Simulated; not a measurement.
### Quasi-harmonic thermodynamics of BAs (F-43m)

It takes space group F-43m (No. 216, cubic). Conventional cell: a = 4.732 Å, b = 4.732 Å, c = 4.732 Å, α = 90.00°, β = 90.00°, γ = 90.00°. B has 4 As at 2.05 Å nearest. Nearest to As lie 4 B at 2.05 Å. Farther neighbours are not listed.

```xyz
2
Lattice="0.0000 2.3660 2.3660 2.3660 0.0000 2.3660 2.3660 2.3660 0.0000" Properties=species:S:1:pos:R:3 pbc="T T T"
B     0.0000    0.0000    0.0000
As    1.1830    1.1830    1.1830
```

- method: DFT LDA, scalar-relativistic, plane waves, PAW
- program: unnamed code
- settings of one run: cutoff 487.2 eV, 12×12×12 k-mesh, fixed occupations, highest temperature 800 K, menu sort converge, 6×6×6 q-mesh
- cost: 7 runs, 1.6 h in all on 4 threads of Arm Neoverse V2, shared host (the runs of this entry)
- notes: The program’s warnings: phonon interpolation lacks quadrupole term and thermal expansion settings.
- settings of these figures: LDA, 487.2 eV, k 12×12×12, q 6×6×6
- volume expansion coefficient at 298 K: 11.99 1e-6/K
- C_P at 298 K: 17.07 J/mol-atom/K
- entropy at 298 K: 15.66 J/mol-atom/K
- isothermal bulk modulus at 298 K: 142.8 GPa
- Grüneisen parameter at 298 K: 0.8105
- volume at 298 K: 13.37 Å³/atom
- principal linear expansion coefficients at 298 K: 3.998, 3.998, 3.998 1e-6/K

Near room temperature BAs expands by 12.0 × 10⁻⁶/K in volume by LDA, with C_P = 17.1 J/(mol K) per mole of atoms and B_T = 143 GPa. C_P at room temperature is 68 % of the classical 3R an atom, so the stiffest modes are still partly frozen out.

[Logs are printed without paths, hosts, clocks, repeated set-up lines and the standing remarks that a program may print on its own settings, such as how far it seeks lower states.]

[Hosts, paths, dates, database ids (printed as entryN), source tags and the programs' standing remarks are cut or masked in the printed files.]

[A step with changed settings may run another functional than the one named; its input shows which.]
